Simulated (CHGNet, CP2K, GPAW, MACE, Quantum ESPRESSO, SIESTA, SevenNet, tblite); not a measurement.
**CP2K on BPO4 (I-4) (96 atoms): settings against a plane-wave reference**

Aim: run BPO4 (I-4) (96 atoms) in CP2K and see how near its forces come to a plane-wave reference.

Method: the method is named at each step, in CP2K 2026.2.

The database entry behind the starting cell is an old determination (1934), so it need not match the best structure at ambient conditions.

## (1) The structure

The cell holds 96 atoms: 16 B, 16 P and 64 O. Cell: a = 8.664 Å, b = 8.664 Å, c = 13.280 Å, α = 90.0°, β = 90.0°, γ = 90.0°. It derives from BPO4 (I-4), repeated 2×2×2. BPO4, space group I-4, structure from the Crystallography Open Database, 2 x 2 x 2 conventional cells; every coordinate displaced by a Gaussian of 0.01 Å. Then every atom was moved at random, 0.02 Å r.m.s. a Cartesian component.

The yardstick, on the same geometry:

| Quantity | Value |
| --- | --- |
| method | Kohn-Sham DFT, PBE, SSSP efficiency 1.3.0 pseudopotentials, plane waves (Quantum ESPRESSO 7.5); sssp-pbe-1.3.0-efficiency, cutoffs 60/480 Ry, Γ point |
| r.m.s. force component | 1.295 eV/Å |
| longest force | 7.436 eV/Å |
| pressure | 9.621 GPa |
| gap (highest filled to lowest empty level) | 7.168 eV |
| time | 4.9 min on 4 MPI ranks of Arm Neoverse N1, shared host |
| CPU time | 19 min |

## (2) PBE, DZVP-MOLOPT-SR, 600/50 Ry, diagonalisation

Method: Kohn-Sham DFT, PBE, GTH-PBE pseudopotentials, Gaussian and plane waves, DZVP-MOLOPT-SR-GTH, diagonalisation.

input.inp reads:

```
&GLOBAL
  PROJECT cell
  RUN_TYPE ENERGY_FORCE
  PRINT_LEVEL LOW
&END GLOBAL
&FORCE_EVAL
  METHOD QS
  STRESS_TENSOR ANALYTICAL
  &DFT
    BASIS_SET_FILE_NAME BASIS_MOLOPT
    POTENTIAL_FILE_NAME GTH_POTENTIALS
    &MGRID
      CUTOFF 600
      REL_CUTOFF 50
      NGRIDS 5
    &END MGRID
    &QS
      EPS_DEFAULT 1.0E-12
    &END QS
    &SCF
      SCF_GUESS ATOMIC
      EPS_SCF 5.0E-06
      MAX_SCF 200
      ADDED_MOS 14
      &DIAGONALIZATION
        ALGORITHM STANDARD
      &END DIAGONALIZATION
      &SMEAR ON
        METHOD FERMI_DIRAC
        ELECTRONIC_TEMPERATURE [K] 580
      &END SMEAR
      &MIXING
        METHOD BROYDEN_MIXING
        ALPHA 0.3
        NBROYDEN 12
      &END MIXING
      &PRINT
        &RESTART OFF
        &END RESTART
      &END PRINT
    &END SCF
    &XC
      &XC_FUNCTIONAL PBE
      &END XC_FUNCTIONAL
    &END XC
    &PRINT
      &MULLIKEN ON
      &END MULLIKEN
      &HIRSHFELD ON
        SHAPE_FUNCTION DENSITY
      &END HIRSHFELD
      &MO ON
        EIGENVALUES T
        OCCUPATION_NUMBERS T
        MO_INDEX_RANGE 245 268
        &EACH
          QS_SCF 0
        &END EACH
        ADD_LAST NUMERIC
      &END MO
    &END PRINT
  &END DFT
  &SUBSYS
    &CELL
      A 8.66400 0.00000 0.00000
      B 0.00000 8.66400 0.00000
      C 0.00000 0.00000 13.28000
    &END CELL
    &TOPOLOGY
      COORD_FILE_NAME structure.xyz
      COORD_FILE_FORMAT XYZ
    &END TOPOLOGY
    &KIND B
      BASIS_SET DZVP-MOLOPT-SR-GTH-q3
      POTENTIAL GTH-PBE-q3
    &END KIND
    &KIND P
      BASIS_SET DZVP-MOLOPT-SR-GTH-q5
      POTENTIAL GTH-PBE-q5
    &END KIND
    &KIND O
      BASIS_SET DZVP-MOLOPT-SR-GTH-q6
      POTENTIAL GTH-PBE-q6
    &END KIND
  &END SUBSYS
  &PRINT
    &FORCES ON
    &END FORCES
    &STRESS_TENSOR ON
    &END STRESS_TENSOR
  &END PRINT
&END FORCE_EVAL
```

structure.xyz reads:

```xyz
96

B 0.01923 2.16141 1.67262
B 2.16635 8.63012 4.94547
P 8.65291 0.00182 13.25902
P 2.20854 2.15985 3.34696
O 0.55311 1.09860 0.86214
O 3.72708 3.22145 0.88073
O 1.10076 3.72283 5.74320
O 3.23973 0.58855 5.81930
O 2.79648 3.26217 4.19688
O 1.58439 1.00156 4.15983
O 3.30211 1.58413 2.48774
O 1.04462 2.81597 2.40434
B 0.00295 2.12840 8.28353
B 2.17657 0.01265 11.60194
P 8.65603 8.65326 6.63163
P 2.21201 2.20040 9.94752
O 0.57720 1.10509 7.46509
O 3.71088 3.18073 7.52724
O 1.13031 3.75541 12.37019
O 3.20837 0.62147 12.42649
O 2.80142 3.31103 10.77353
O 1.55337 1.03829 10.81696
O 3.31511 1.57052 9.11340
O 0.99731 2.74822 9.08259
B 8.65664 6.48717 1.68364
B 2.18619 4.32368 4.98093
P 8.64078 4.34846 13.27296
P 2.16834 6.49670 3.30486
O 0.57390 5.44220 0.85975
O 3.74909 7.56220 0.83186
O 1.08681 8.08689 5.81385
O 3.18125 4.93034 5.73683
O 2.76130 7.66946 4.19728
O 1.59452 5.41422 4.20617
O 3.29397 5.94203 2.48017
O 1.02339 7.11973 2.45189
B 0.00477 6.51619 8.29469
B 2.18610 4.36518 11.63076
P 0.00858 4.32845 6.63827
P 2.15205 6.47565 9.94778
O 0.60865 5.47218 7.49430
O 3.73141 7.55717 7.52259
O 1.08941 8.07935 12.40432
O 3.21764 4.91058 12.37908
O 2.76884 7.60491 10.83914
O 1.52980 5.34370 10.83143
O 3.28470 5.86778 9.12150
O 1.03448 7.09486 9.10742
B 4.34950 2.17657 1.67036
B 6.47911 8.66010 4.98279
P 4.34863 8.65490 13.27137
P 6.45988 2.19208 3.36210
O 4.94342 1.09478 0.88604
O 8.06731 3.23618 0.89401
O 5.45312 3.73210 5.78012
O 7.54790 0.61142 5.76644
[... 36 atom lines left out ...]
O 7.07771 7.64815 10.85042
O 5.87281 5.40270 10.84192
O 7.64962 5.89282 9.10317
O 5.36007 7.11505 9.08193
```

Run with:

```sh
> OMP_NUM_THREADS=1 mpirun -np 4 cp2k.psmp -i input.inp > output.txt
```

Numbers of over 12 decimals in the logs are rounded to 6 here.

Log:

```text
CP2K| version string:                                       CP2K version 2026.2
 CP2K| Input file name                                                 input.inp
 GLOBAL| Basis set file name                                        BASIS_MOLOPT
 GLOBAL| Potential file name                                      GTH_POTENTIALS
 GLOBAL| Run type                                                   ENERGY_FORCE
 GLOBAL| Total number of message passing processes                             4
 GLOBAL| Number of threads for this process                                    1
 TOTAL NUMBERS AND MAXIMUM NUMBERS
  Total number of            - Atomic kinds:                                   3
                             - Atoms:                                         96
                             - Shell sets:                                    96
                             - Shells:                                       480
                             - Primitive Cartesian functions:                448
                             - Cartesian basis functions:                   1344
                             - Spherical basis functions:                   1248
  Maximum angular momentum of- Orbital basis functions:                        2
                             - Local part of the GTH pseudopotential:          2
                             - Non-local part of the GTH pseudopotential:      2
 SCF PARAMETERS         Density guess:                                    ATOMIC
                        max_scf:                                             200
                        eps_scf:                                        5.00E-06
                        added MOs                                        14    0
                        Mixing method:                            BROYDEN_MIXING
                                                charge density mixing in g-space
                        Smear method:                                FERMI_DIRAC
                        Electronic temperature [K]:                        580.0
                        Electronic temperature [a.u.]:                  1.84E-03
                        Accuracy threshold:                             1.00E-10
 Extrapolation method: initial_guess
 Number of electrons:                                                        512
 Number of occupied orbitals:                                                256
 Number of molecular orbitals:                                               270
 Number of orbital functions:                                               1248
 Number of independent orbital functions:                                   1248
 SCF WAVEFUNCTION OPTIMIZATION
  Step     Update method      Convergence         Total energy    Change
     1 NoMix/Diag. 0.30E+00     1.62812470     -1187.3837990539 -1.19E+03
     2 Broy./Diag. 0.30E+00     0.24119649     -1096.5843697156  9.08E+01
     3 Broy./Diag. 0.30E+00     0.12830914     -1161.6393830290 -6.51E+01
     4 Broy./Diag. 0.30E+00     0.02003940     -1180.3399269785 -1.87E+01
[...]
13 Broy./Diag. 0.30E+00     0.00001875     -1179.9878473141  1.19E-03
    14 Broy./Diag. 0.30E+00     0.00000352     -1179.9874188123  4.29E-04
  *** SCF run converged in    14 steps ***
  Electronic density on regular grids:       -512.0000000000        0.0000000000
  Core density on regular grids:              511.9999999997       -0.0000000003
  Total charge density on r-space grids:       -0.0000000003
  Total charge density g-space grids:          -0.0000000003
  Overlap energy of the core charge distribution:               1.52596e-05
  Self energy of the core charge distribution:              -3017.042037
  Core Hamiltonian energy:                                    868.651653
  Hartree energy:                                            1243.930433
  Exchange-correlation energy:                               -275.527483
  Electronic entropic energy:                                  -0.000000
  Fermi energy:                                                 0.292334
  Total energy:                                             -1179.987419
  Total energy (extrapolated to T->0):                      -1179.987419
 MO| EIGENVALUES AND OCCUPATION NUMBERS
 MO|
 MO|  Index      Eigenvalue [a.u.]        Eigenvalue [eV]             Occupation
 MO|    245               0.066146               1.799921               2.000000
 MO|    246               0.067648               1.840809               2.000000
 MO|    247               0.068325               1.859225               2.000000
[...]
MO|    267               0.393547              10.708958               0.000000
 MO|    268               0.395767              10.769361               0.000000
 MO| Sum:                                                             512.000000
 MO| E(Fermi):            0.292334 a.u.          7.954814 eV
 MO| Band gap:            0.271111 a.u.          7.377293 eV
 !-----------------------------------------------------------------------------!
                     Mulliken Population Analysis
 #  Atom  Element  Kind  Atomic population                           Net charge
       1     B        1          2.764441                              0.235559
       2     B        1          2.779103                              0.220897
       3     P        2          4.161162                              0.838838
[...]
95     O        3          6.252320                             -0.252320
      96     O        3          6.269424                             -0.269424
 # Total charge                            512.000000                 -0.000000
 !-----------------------------------------------------------------------------!
 !-----------------------------------------------------------------------------!
                           Hirshfeld Charges
  #Atom  Element  Kind  Ref Charge     Population                    Net charge
      1       B      1       3.000          2.777                         0.223
      2       B      1       3.000          2.750                         0.250
      3       P      2       5.000          4.446                         0.554
[...]
95       O      3       6.000          6.182                        -0.182
     96       O      3       6.000          6.200                        -0.200
  Total Charge                                                           -0.000
 !-----------------------------------------------------------------------------!
 ENERGY| Total FORCE_EVAL ( QS ) energy [hartree]          -1179.987472
 FORCES| Atomic forces [hartree/bohr]
 FORCES|   Atom     x               y               z               |f|
 FORCES|      1 -1.57016947E-02  4.65300115E-03 -4.44602803E-03   1.69694078E-02
 FORCES|      2 -2.14604522E-02  2.61695309E-02  3.88057068E-02   5.14905645E-02
 FORCES|      3 -2.70075817E-02 -8.27179334E-03  1.06797979E-02   3.01975184E-02
[...]
FORCES|     95 -1.82296851E-02 -9.59243282E-03  1.66554439E-02   2.64903756E-02
 FORCES|     96  4.04848406E-02  2.61581975E-03  3.62593406E-02   5.44114383E-02
 FORCES| Sum    -1.35408605E-03 -5.85516571E-03 -1.15861748E-02
 FORCES| Total atomic force                                       1.30520481E-02
 STRESS| Analytical stress tensor [bar]
 STRESS|                        x                   y                   z
 STRESS|      x        1.11491640966E+05  -5.28438765644E+03   2.67772435850E+03
 STRESS|      y       -5.28438765644E+03   1.05985543384E+05   1.78054872615E+04
 STRESS|      z        2.67772435850E+03   1.78054872615E+04   9.82404333071E+04
 STRESS| 1/3 Trace                                             1.05239205886E+05
```

Banners, paths, timers and routine set-up lines are dropped from the logs unmarked, and long logs keep their key lines alone; longer cuts are marked.

Against the reference:

```
r.m.s. force component                           : 1.338 eV/Å
r.m.s. difference of force components            : 143.6 meV/Å
longest difference of force vectors              : 455.7 meV/Å
force difference over r.m.s. force               : 11.09 %
slope of forces against the reference's          : 1.028
correlation of force components                  : 0.9946
gap (highest filled to lowest empty level) : 7.377 eV
gap difference                                   : 0.2091 eV
pressure                                         : 10.52 GPa
pressure difference                              : 0.9026 GPa
```

Length of the force difference by element (eV/Å):

```
element  atoms   mean  most
      B     16   0.05  0.11
      O     64   0.29  0.46
      P     16  0.075  0.25
```

Levels nearest the highest filled one (eV from it): -0.34, -0.30, -0.28, -0.26, -0.24, -0.23, -0.17, -0.15, -0.12, -0.11, -0.06, 0.00, 7.38, 8.06, 8.16, 8.22, 8.23, 8.31, 8.41, 8.45, 8.47, 8.53, 8.57, 8.63.

The surroundings of P63, which bears the longest force, nearest first, numbered as they follow in the input and with coordinates relative to it.

```
atom      x      y      z  distance (Å)  bonds  Hirshfeld charge (e)     Fx     Fy  Fz (eV/Å)
 P63   0.00   0.00   0.00          0.00      4                  0.56   5.47  -2.23       4.10
  O8  -1.05   0.56  -0.79          1.43      2                 -0.18  -4.47   2.41      -3.01
 O42  -0.56  -1.13   0.91          1.56      2                 -0.21  -0.93   0.79      -1.29
 O65   0.66   1.08   0.93          1.57      2                 -0.21   0.06  -1.37      -1.69
 O79   1.16  -0.61  -0.86          1.57      2                 -0.21  -1.76  -0.99       1.77
  B2  -2.12  -0.06  -1.66          2.70      4                  0.25  -1.10   1.35       2.00
 B61   0.05   2.12   1.70          2.72      4                  0.22  -0.19  -0.20      -0.90
 B50   2.19  -0.03  -1.63          2.73      4                  0.22   1.03   0.24       0.70
 B85   0.03  -2.17   1.70          2.76      4                  0.23  -0.15  -0.36      -0.09
```

Forces lie 11 % from the reference's.

The difference per atom is largest on O (0.29 eV/Å on average, against 0.075 on P). The forces add up to 0.67 eV/Å instead of zero, usually a sign of too coarse a grid.

## (3) GFN1-xTB, OT DIIS

Method: GFN1-xTB tight binding (the program's own implementation), orbital transformation.

input.inp reads:

```
&GLOBAL
  PROJECT cell
  RUN_TYPE ENERGY_FORCE
  PRINT_LEVEL LOW
&END GLOBAL
&FORCE_EVAL
  METHOD QS
  STRESS_TENSOR ANALYTICAL
  &DFT
    &QS
      METHOD XTB
      &XTB
        GFN_TYPE 1
        DO_EWALD T
        CHECK_ATOMIC_CHARGES F
      &END XTB
    &END QS
    &SCF
      SCF_GUESS ATOMIC
      EPS_SCF 1.0E-06
      MAX_SCF 30
      &OT
        MINIMIZER DIIS
        PRECONDITIONER FULL_SINGLE_INVERSE
      &END OT
      &OUTER_SCF
        EPS_SCF 1.0E-06
        MAX_SCF 8
      &END OUTER_SCF
      &PRINT
        &RESTART OFF
        &END RESTART
      &END PRINT
    &END SCF
    &PRINT
      &MULLIKEN ON
      &END MULLIKEN
      &MO_CUBES
        NHOMO 1
        NLUMO 4
        WRITE_CUBE F
      &END MO_CUBES
    &END PRINT
  &END DFT
  &SUBSYS
    &CELL
      A 8.66400 0.00000 0.00000
      B 0.00000 8.66400 0.00000
      C 0.00000 0.00000 13.28000
    &END CELL
    &COORD
      B 0.01923 2.16141 1.67262
      B 2.16635 8.63012 4.94547
      P 8.65291 0.00182 13.25902
      P 2.20854 2.15985 3.34696
      O 0.55311 1.09860 0.86214
      O 3.72708 3.22145 0.88073
      O 1.10076 3.72283 5.74320
      O 3.23973 0.58855 5.81930
      O 2.79648 3.26217 4.19688
      O 1.58439 1.00156 4.15983
      O 3.30211 1.58413 2.48774
      O 1.04462 2.81597 2.40434
      B 0.00295 2.12840 8.28353
      B 2.17657 0.01265 11.60194
      P 8.65603 8.65326 6.63163
      P 2.21201 2.20040 9.94752
      O 0.57720 1.10509 7.46509
      O 3.71088 3.18073 7.52724
      O 1.13031 3.75541 12.37019
      O 3.20837 0.62147 12.42649
[... 72 atom lines left out ...]
      O 7.07771 7.64815 10.85042
      O 5.87281 5.40270 10.84192
      O 7.64962 5.89282 9.10317
      O 5.36007 7.11505 9.08193
    &END COORD
  &END SUBSYS
  &PRINT
    &FORCES ON
    &END FORCES
    &STRESS_TENSOR ON
    &END STRESS_TENSOR
  &END PRINT
&END FORCE_EVAL
```

Run with:

```sh
> OMP_NUM_THREADS=1 cp2k.psmp -i input.inp > output.txt
```

Log:

```text
CP2K| version string:                                       CP2K version 2026.2
 CP2K| Input file name                                                 input.inp
 GLOBAL| Basis set file name                                           BASIS_SET
 GLOBAL| Potential file name                                           POTENTIAL
[... lines left out ...]
  Step     Update method    Convergence         Total energy    Change
[... lines left out ...]
  Total energy:                                              -371.344125
[... lines left out ...]
  Step     Update method    Convergence         Total energy    Change
[... lines left out ...]
  *** SCF run converged in    12 steps ***
[... lines left out ...]
  Total energy:                                              -371.363328
[... lines left out ...]
  outer SCF loop converged in   2 iterations or   42 steps
[... lines left out ...]
 Fermi Energy [eV] :  -12.388301
 ENERGY| Total FORCE_EVAL ( QS ) energy [hartree]           -371.363328
[... lines left out ...]
 FORCES|      1 -1.21549762E-02  4.91585647E-03 -3.97485301E-03   1.37006769E-02
 FORCES|      2 -1.82835396E-02  2.08994847E-02  3.44282353E-02   4.42309808E-02
 FORCES|      3 -2.60020215E-02 -7.42190442E-03  6.71567817E-03   2.78619834E-02
[...]
FORCES|     95 -1.97015970E-02  9.37492913E-04  2.00315453E-02   2.81121793E-02
 FORCES|     96  3.81440322E-02 -6.60557049E-03  3.57516377E-02   5.26951645E-02
 FORCES| Sum    -1.33157374E-14 -2.85882429E-15  9.20097332E-15
 FORCES| Total atomic force                                       1.64359256E-14
 STRESS| Analytical stress tensor [bar]
 STRESS|                        x                   y                   z
 STRESS|      x        9.73989524465E+04  -4.93985457389E+03   2.74260843228E+03
 STRESS|      y       -4.93985457389E+03   9.20536855948E+04   1.63592378460E+04
 STRESS|      z        2.74260843228E+03   1.63592378460E+04   1.12398813046E+05
 STRESS| 1/3 Trace                                             1.00617150362E+05
```

Compared with the plane-wave run:

```yaml
r_m_s_force_component: 1.203 eV/Å
r_m_s_difference_of_force_components: 260.2 meV/Å
longest_difference_of_force_vectors: 1079 meV/Å
force_difference_over_r_m_s_force: 20.09 %
slope_of_forces_against_the_reference_s: 0.911
correlation_of_force_components: 0.981
pressure: 10.06 GPa
pressure_difference: 0.4404 GPa
```

Against the first run (11 %), the force difference from the reference is 20 % (42 SCF steps against 14); the model has changed, so this is no error of the program alone.

(Continued in part 2 of 2.)

[Also dropped from logs without a mark: logging warnings of Python, and SIESTA's first energy breakdown and zero terms.]

[Logs are printed without paths, hosts, clocks, repeated set-up lines and the standing remarks that a program may print on its own settings, such as how far it seeks lower states.]

[Hosts, paths, dates, database ids (printed as entryN), source tags and the programs' standing remarks are cut or masked in the printed files.]
